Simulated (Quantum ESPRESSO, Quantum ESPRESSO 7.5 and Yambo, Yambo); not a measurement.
# AlAs (F-43m): Bethe-Salpeter spectra with Yambo

Wanted: excitons and ε₂ of AlAs (F-43m), with cost.

Method: PBE and many-body steps on it, plane waves, in Quantum ESPRESSO 7.5 and Yambo 5.3.0.

### 1. The starting structure

It takes space group F-43m (No. 216, cubic). The conventional cell has a = 5.661 Å, b = 5.661 Å, c = 5.661 Å, α = 90.00°, β = 90.00°, γ = 90.00°. Nearest to Al lie 4 As at 2.45 Å. Nearest to As lie 4 Al at 2.45 Å. Farther neighbours are not listed.

The cell and positions come from the Crystallography Open Database and are kept as given unless a step says otherwise.

### 2. Empty states on the mesh, 4×4×4 mesh, 111 bands

This step: Quantum ESPRESSO 7.5; DFT, PBE, plane waves, norm-conserving pseudopotentials.

The sums over transitions need many empty states on a uniform mesh; this step solves for them.

File pw.in:

```
&control
  calculation = 'nscf'
  prefix = 'x'
  outdir = 'o'
  pseudo_dir = 'pseudo'
/
&system
  ibrav = 0
  nat = 2
  ntyp = 2
  ecutwfc = 76.0
  nbnd = 111
  force_symmorphic = .true.
/
&electrons
  conv_thr = 1e-9
  electron_maxstep = 80
  diago_full_acc = .true.
  diago_thr_init = 5e-6
/
ATOMIC_SPECIES
  Al 26.982 Al.upf
  As 74.922 As.upf
CELL_PARAMETERS angstrom
  0.0000000000 2.8304000000 2.8304000000
  2.8304000000 0.0000000000 2.8304000000
  2.8304000000 2.8304000000 -0.0000000000
ATOMIC_POSITIONS crystal
  Al 0.0000000000 0.0000000000 0.0000000000
  As 0.2500000000 0.2500000000 0.2500000000
K_POINTS automatic
  4 4 4 0 0 0
```

Launch:

```
> OMP_NUM_THREADS=1 mpirun -n 8 pw.x -nk 4 -in pw.in > pw.out
```

Log:

```text
Program PWSCF v.7.5 starts

     This program is part of the open-source Quantum ESPRESSO suite
     for quantum simulation of materials; please cite
         "P. Giannozzi et al., J. Phys.:Condens. Matter 21 395502 (2009);
         "P. Giannozzi et al., J. Phys.:Condens. Matter 29 465901 (2017);
         "P. Giannozzi et al., J. Chem. Phys. 152 154105 (2020);
     in publications or presentations arising from this work. More details at

     Atomic positions and unit cell read from directory:
     o/x.save/

     Message from routine setup:
[...]
84.7215  84.7215  85.7814  85.9210  85.9210  87.0557  88.6519  88.6519
    90.7769  90.7769  91.2076  91.4048  91.4048  92.0567  92.1180  93.2288
    93.9912  94.0665  94.0665  94.1802  94.1802  95.3209  96.6651

          k = 0.3536 0.0000 0.0000 (  3479 PWs)   bands (ev):

     [... further k-points ...]

     highest occupied, lowest unoccupied level (ev):     6.5055    7.9419

     XML data file, pseudopotentials, collected wavefunctions

=------------------------------------------------------------------------------=
   JOB DONE.
=------------------------------------------------------------------------------=
```

The job ended after 4.4 s (8 MPI ranks of Arm Neoverse V2, shared host; peak memory 0.5 GiB; 34 s of CPU time).

This step gave:

- gap: 1.436 eV
- k of the valence top: 0, 0, 0
- k of the conduction bottom: 0, -0.5, -0.5
- least direct gap: 2.045 eV
- k points computed: 8
- lowest point of the top converged band, above the valence top: 87.2744 eV

On this mesh the gap is 1.436 eV.

The density comes from a self-consistent run that is not shown.

### 3. Conversion and set-up

This step: Yambo 5.3.0; conversion and set-up on PBE, plane waves, norm-conserving pseudopotentials.

The states are converted to the many-body program's format and the q mesh is built.

Launch:

```
> (cd o/x.save; p2y > p2y.log; mv SAVE ../..); yambo > setup.log
```

Log:

```text
 Yambo, version 5.3.0

 [02] CORE Variables Setup
 =========================

  [02.01] Unit cells
  ==================

  Cell kind             :  FCC
  Atoms in the cell     :  Al  As
  number of Al atoms    :  1
  number of As atoms    :  1

  List of atomic masses
  Mass of Al    :  26.98200
  Mass of As    :  74.92200

  List of atomic coordinates    : [cc]
  Al1       :  0.000000  0.000000  0.000000  order 1
  As1       :  2.674340  2.674340  2.674340  order 2

  Alat factors          :  5.348681  5.348681  5.348681 [a.u.]
  Direct lattice volume :  306.0343 [a.u.]
[...]
==========================================

 IBZ Q-points                                      :   8
 BZ  Q-points                                      :   64

 K/Q-points units:
 rlu = crystal or reduced units; cc = cartesian coordinates; iku = interal k-units

 Q [1]          [rlu]:  0.000000  0.000000  0.000000
 Q [2]          [rlu]:  0.81056E-17  0.81056E-17  0.25000
 Q [3]          [rlu]: -0.16211E-16 -0.16211E-16 -0.50000
[...]
Q [7]          [rlu]:  0.19445E-16 -0.50000     -0.50000
 Q [8]          [rlu]:  0.250000 -0.500000 -0.250000

  [03.01] X indexes
  =================

   [03.01.01] Sigma indexes
   ========================

 [06] Game Over & Game summary
```

### 4. Screening and self-energy, 4×4×4 mesh, 111 bands, screening to 129.3 eV

Now the one-shot GW correction: screening in the RPA, then the self-energy of the levels asked for.

This step: G0W0 on PBE, plane waves, norm-conserving pseudopotentials.

File gw1.in:

```
HF_and_locXC
gw0
dyson
ppa
em1d
rim_cut
RandQpts= 1000000
RandGvec= 1 RL
EXXRLvcs= 76 Ry
VXCRLvcs= 304 Ry
Chimod= "HARTREE"
% BndsRnXp
 1 | 111 |
%
NGsBlkXp= 9.5 Ry
% LongDrXp
 1 | 1 | 1 |
%
% GbndRnge
 1 | 111 |
%
DysSolver= "n"
ExtendOut
PPAPntXp= 27.21138 eV
% QPkrange
 1 | 8 | 7 | 13 |
%
```

Launch:

```
> OMP_NUM_THREADS=1 mpirun -n 8 yambo -F gw1.in -J gw1 -C gw1 > gw1.log
```

Log:

```text
 Yambo, version 5.3.0

 [02] CORE Variables Setup
 =========================

  [... cell, symmetries and grids as in the set-up ...]

  [02.05] Energies & Occupations
  ==============================

  [X] === General ===
  [X] Electronic Temperature                        :  0.000000  0.000000 [eV K]
  [X] Bosonic    Temperature                        :  0.000000  0.000000 [eV K]
  [X] Finite Temperature mode                       : no
  [X] El. density                                   :  0.39692E+24 [cm-3]
[...]
Sx RL components                                 :   3527

   QP @ state[ 1 ] K range                          :   1   8
   QP @ state[ 1 ] b range                          :   7  13
   GF energies kind                                 : Perdew, Burke & Ernzerhof(X)+Perdew, Burke & Ernzerhof(C)
   GF WF`s kind                                     : Perdew, Burke & Ernzerhof(X)+Perdew, Burke & Ernzerhof(C)
   Xs energies kind                                 : Perdew, Burke & Ernzerhof(X)+Perdew, Burke & Ernzerhof(C)
   Xs WF`s kind                                     : Perdew, Burke & Ernzerhof(X)+Perdew, Burke & Ernzerhof(C)

 [11] Game Over & Game summary
```

Numbers from this step:

```
G0W0 gap on the mesh                         : 2.488 eV
starting gap on the mesh                     : 1.436 eV
k of the valence top                         : 0, 0, 0
k of the conduction bottom                   : 0, -0.5, -0.5
least direct G0W0 gap on the computed points : 3.128 eV
```

The gap on the mesh goes from 1.44 eV to 2.49 eV, a correction of +1.05 eV.

The gap opens by 1.051 eV; the next steps shift the empty bands rigidly by 1.083 eV, the correction at the start's least direct gap.

### 5. Excitons

Optical absorption needs the electron-hole interaction, solved here in a basis of vertical transitions on the mesh.

This step: Bethe-Salpeter equation on PBE with a scissors shift, plane waves, norm-conserving pseudopotentials.

File bse3.in:

```
optics
bss
bse
em1s
dipoles
rim_cut
RandQpts= 1000000
RandGvec= 1 RL
Chimod= "HARTREE"
BSKmod= "SEX"
BSEmod= "resonant"
BSSmod= "d"
BSENGexx= 30 Ry
BSENGBlk= 6 Ry
% BSEQptR
 1 | 1 |
%
% BSEBands
 7 | 13 |
%
% BEnRange
 0 | 8 | eV
%
% BDmRange
 0.1 | 0.1 | eV
%
BEnSteps= 161
% BLongDir
 1 | 0 | 0 |
%
% BndsRnXs
 1 | 56 |
%
NGsBlkXs= 6 Ry
% LongDrXs
 1 | 1 | 1 |
%
% KfnQP_E
 1.083 | 1.0 | 1.0 |
%
WRbsWF
```

Launch:

```
> OMP_NUM_THREADS=1 mpirun -n 8 yambo -F bse3.in -J bse3 -C bse3 > bse3.log
```

Log:

```text
 Yambo, version 5.3.0

 [02] CORE Variables Setup
 =========================

  [... cell, symmetries and grids as in the set-up ...]

  [02.05] Energies & Occupations
  ==============================

  [X] === General ===
  [X] Electronic Temperature                        :  0.000000  0.000000 [eV K]
  [X] Bosonic    Temperature                        :  0.000000  0.000000 [eV K]
  [X] Finite Temperature mode                       : no
  [X] El. density                                   :  0.39692E+24 [cm-3]
  [X] Fermi Level                                   :  6.505537 [eV]

  [X] === Gaps and Widths ===
  [X] Conduction Band Min                           :  1.436385 [eV]
  [X] Valence Band Max                              :  0.000000 [eV]
  [X] Filled Bands                                  :   9
  [X] Empty Bands                                   :   10  111
  [X] Direct Gap                                    :  2.044983 [eV]
  [X] Direct Gap localized at k                     :  1
  [X] Indirect Gap                                  :  1.436385 [eV]
  [X] Indirect Gap between kpts                     :   1   7
  [X] Last valence band width                       :  2.822646 [eV]
  [X] 1st conduction band width                     :  2.893489 [eV]

 [03] Transferred momenta grid and indexing
 ==========================================

 [BZ sampling] Q-grid is User defined and/or read from the database

 IBZ Q-points                                      :   8
 BZ  Q-points                                      :   64

 K/Q-points units:
 rlu = crystal or reduced units; cc = cartesian coordinates; iku = interal k-units

 Q [1]          [rlu]:  0.000000  0.000000  0.000000
 Q [2]          [rlu]:  0.81056E-17  0.81056E-17  0.25000
 Q [3]          [rlu]: -0.16211E-16 -0.16211E-16 -0.50000
 Q [4]          [rlu]: -0.97223E-17  0.25000      0.25000
 Q [5]          [rlu]:  0.15221E-16  0.25000      0.50000
 Q [6]          [rlu]: -0.71722E-16  0.25000     -0.25000
 Q [7]          [rlu]:  0.19445E-16 -0.50000     -0.50000
 Q [8]          [rlu]:  0.250000 -0.500000 -0.250000

  [03.01] X + BSE indexes
  =======================

   [03.01.01] Sigma indexes
   ========================

 [04] Coloumb potential Random Integration (RIM)
 ===============================================

  [04.01] RIM initialization
  ==========================

  * Diagonal components only detected *

  8 x (sBL volume)        :  0.101316 [a.u.]
  sBZ random points       :  1000000
  Points outside the sBZ  :   7968281
  RL volume               :  0.810531 [a.u.]
  Integrated volume       :  0.813757 [a.u.]

  [04.02] RIM integrals
  =====================

  Gamma point sphere radius             :  0.084562 [a.u.]
  Points outside the sphere             :   800476
  [Int_sBZ(q=0) 1/q^2]*(Vol_sBZ)^(-1/3) =:  7.776341
                                 should be <:  7.795600

  Summary of Coulomb integrals for non-metallic bands |Q|[au] RIM/Bare

  Q [1] 0.100000E-4 0.997530 * Q [2] 0.254334 1.068862
  Q [4] 0.293679 1.067204 * Q [6] 0.415325 1.029264
  Q [5] 0.487012 1.022872 * Q [3] 0.508667 1.020326
  Q [7] 0.587358 1.017560 * Q [8] 0.656687 1.014592

 [05] External/Internal QP corrections
 =====================================

 [QP_apply] Action to be applied: USER defined scissor

  [05.01]  QP corrections report
  ==============================

  [K+QP] === General ===
  [K+QP] Electronic Temperature                     :  0.000000  0.000000 [eV K]
  [K+QP] Bosonic    Temperature                     :  0.000000  0.000000 [eV K]
  [K+QP] Finite Temperature mode                    : no
  [K+QP] El. density                                :  0.39692E+24 [cm-3]
  [K+QP] Fermi Level                                :  0.000000 [eV]

  [K+QP] === Gaps and Widths ===
  [K+QP] Conduction Band Min                        :  2.519385 [eV]
  [K+QP] Valence Band Max                           :  0.000000 [eV]
  [K+QP] Filled Bands                               :   9
  [K+QP] Empty Bands                                :   10  111
  [K+QP] Direct Gap                                 :  3.127983 [eV]
  [K+QP] Direct Gap localized at k                  :  1
  [K+QP] Indirect Gap                               :  2.519385 [eV]
  [K+QP] Indirect Gap between kpts                  :   1   7
  [K+QP] Last valence band width                    :  2.822646 [eV]
  [K+QP] 1st conduction band width                  :  2.893489 [eV]

  [coarse-grid] Minimum Bare Gap        [ev]:  1.436385
  [coarse-grid] Minimum Gap Correction  [ev]:  1.083000

  Eqp @ K [1]
   -34.457      -34.457      -34.457      -34.446      -34.446      -11.870     -0.76091E-09 -0.35266E-09
    0.00000   3.12798   5.37665   5.37665   5.37665   9.97486  10.12765  10.12765
   12.54386  12.54386  12.54386  15.99395  24.86819  24.86819  24.86819  26.78323
  Eqp @ K [2]
  -34.45653 -34.45618 -34.45618 -34.44522 -34.44522 -11.29350  -3.38485  -0.47865
   -0.47865   3.69815   6.00055   6.00055   7.53496   9.41554   9.41554  10.50044
   13.48444  16.16093  16.16093  19.37358  19.37358  19.37466  20.52950  26.22640
  Eqp @ K [3]
[...]
Eqp @ K [4]
[...]
Eqp @ K [5]
[...]
[... 2 further k-points ...]
  Eqp @ K [8]
  -34.45628 -34.45581 -34.45437 -34.44564 -34.44469  -9.87301  -5.08372  -3.17535
   -2.82265   5.41287   6.72972   6.79003   7.15315  11.68879  13.46110  13.68628
   15.09352  17.39395  18.14041  18.89653  19.30823  20.13088  21.15068  21.35811

 [06] Dipoles
 ============

  [06.01] Setup: observables and procedures
  =========================================

  [WARNING] [r,Vnl^pseudo] included in position and velocity dipoles.

  [WARNING] In case H contains other non local terms, these are neglected

 [07] Static Dielectric Matrix
 =============================

 [SLK-Inversion]  Pools        :  2
 [SLK-Inversion]  BLACS grid   :  2  2

 [WR./bse3//ndb.em1s]------------------------------------------------------------
  Brillouin Zone Q/K grids (IBZ/BZ)                :    8   64    8   64
  RL vectors                                       :   4279 [WF]
  Coulomb cutoff potential                         : none
  Electronic Temperature                           :  0.000000 [K]
  Bosonic    Temperature                           :  0.000000 [K]
  Static diel. fun.  energies                      : Perdew, Burke & Ernzerhof(X)+Perdew, Burke & Ernzerhof(C)
  wavefunctions                                    : Perdew, Burke & Ernzerhof(X)+Perdew, Burke & Ernzerhof(C)
  Global Gauge                                     : length
  X matrix size                                    :   89
  X band range                                     :    1   56
  X e/h energy range                               : -1.000000 -1.000000 [eV]
  X Time ordering                                  : T
  X Hxc Kernel                                     : HARTREE
  X Drude frequency                                :  0.000000  0.000000
  X poles                                          :  100.0000 [o/o]
  RL vectors in the sum                            :   4279
  [r,Vnl] included                                 : yes
  Field direction                                  :  0.577350E-5  0.577350E-5  0.577350E-5
  BZ energy Double Grid                            : no
  BZ energy DbGd points                            : 0
  BZ Q point size factor                           : -1.000000
  X Optical Averaged directions                    : none

 [08] Bethe Salpeter Equation driver
 ===================================

  [08.01] Bethe Salpeter Equation @q1
  ===================================

   [08.01.01] Transition pre-analysis @q1
   ======================================

   [08.01.02] Transition Groups build-up @q1
   =========================================

   [BSK] Transition groups (total):   32
   [BSK] Size (resonant):   768
   [BSK]         (total):   768
   [BSK] N. of matrices :  1

   [08.01.03] Loading Dipoles @q1
   ==============================

   [08.01.04] Independent Particles properties @q1
   ===============================================

   ==========================================================

   [BSE] Exchange components :   893
   [BSE] Correlation components :    89   387

    [08.01.05.01] Screened interaction header I/O
    =============================================

    [08.01.05.02] Main kernel loop
    ==============================

    [08.01.05.03] Wave-Function Phases
    ==================================

    [BSE] WF phases found       :  50.96726 [o/o]

   [08.01.06] BSE solver(s) @q1
   ============================

   [SLK-Digonalization]  Pools        :  2
   [SLK-Digonalization]  BLACS grid   :  2  2

   [08.01.07] Diago Solver @q1
   ===========================

 [11] Game Over & Game summary
```

Numbers from this step:

| Property | Result |
| --- | --- |
| transitions in the window | 768 |
| direct gap of the transition levels | 3.128 eV |
| lowest state | 2.952 eV |
| first strong exciton (over a fiftieth of the strongest listed) | 2.952 eV |
| binding of the lowest state below the direct gap | 0.1755 eV |
| Coulomb term of one mesh cell | 0.2011 eV |

The binding is 0.87 times the screened Coulomb term of one mesh cell (0.20 eV), so it is not shown settled.

The lowest state lies at 2.952 eV, 0.175 eV under the direct gap.

Lines within 3 meV are set at the lowest of them, and the highest group, which the list may cut short, is left out. Lines of the exciton spectrum (strongest = 100):

| position (eV) | lines merged | strength, relative |
| --- | --- | --- |
| 2.953 | 3 | 36 |
| 3.799 | 3 | 100 |
| 3.834 | 3 | 0.0 |
| 3.852 | 2 | 0.0 |
| 4.011 | 3 | 12 |
| 4.023 | 6 | 0.1 |

The ε₂ has structure finer than the step of the table below, so its rows give means over 0.25 eV, whole bins alone (the curve runs from 0 to 8 eV). Peaks (eV: height): BSE 2.950: 34.2, 3.800: 93.8, 5.000: 48.1, 6.300: 17.6; no electron-hole interaction 3.150: 19.0, 4.150: 58.5, 5.300: 72.7, 6.500: 24.3.

Field along x; broadening 0.1 eV; transition window only. Limits: finite bands, cutoff and mesh; exchange with frozen shells missing; no spin-orbit coupling; coarse k mesh; exciton not shown settled in the k mesh. ε₂ against photon energy; means over each step:

```csv
photon energy (eV),BSE,no electron-hole interaction
0.25,0.179,0.134
0.50,0.207,0.152
0.75,0.243,0.174
1.00,0.290,0.202
1.25,0.354,0.238
1.50,0.444,0.286
1.75,0.579,0.354
2.00,0.805,0.454
2.25,1.24,0.622
2.50,2.43,0.962
2.75,9.43,2.01
3.00,23.6,9.61
3.25,7.68,10.4
3.50,13.0,3.86
3.75,63.0,7.01
4.00,33.3,33.8
4.25,11.1,37.8
4.50,18.2,10.9
4.75,30.4,13.6
5.00,41.8,25.2
5.25,17.0,59.6
5.50,5.58,34.3
5.75,3.28,8.89
6.00,6.50,6.28
6.25,13.2,12.5
6.50,7.49,20.4
6.75,2.44,7.73
7.00,1.62,2.61
7.25,1.27,1.73
7.50,1.28,1.40
7.75,2.96,2.74
```

[end of part 1 of 3]

[Paths, hosts, dates, memory and timing lines, banners, echoed tables and standing remarks are left out of the program output.]

[Logs are printed without paths, hosts, clocks, repeated set-up lines and the standing remarks that a program may print on its own settings, such as how far it seeks lower states.]

[Runs of the session that timed out or met a known fault of the program may be left out.]

[Hosts, paths, dates, database ids (printed as entryN), source tags and the programs' standing remarks are cut or masked in the printed files.]
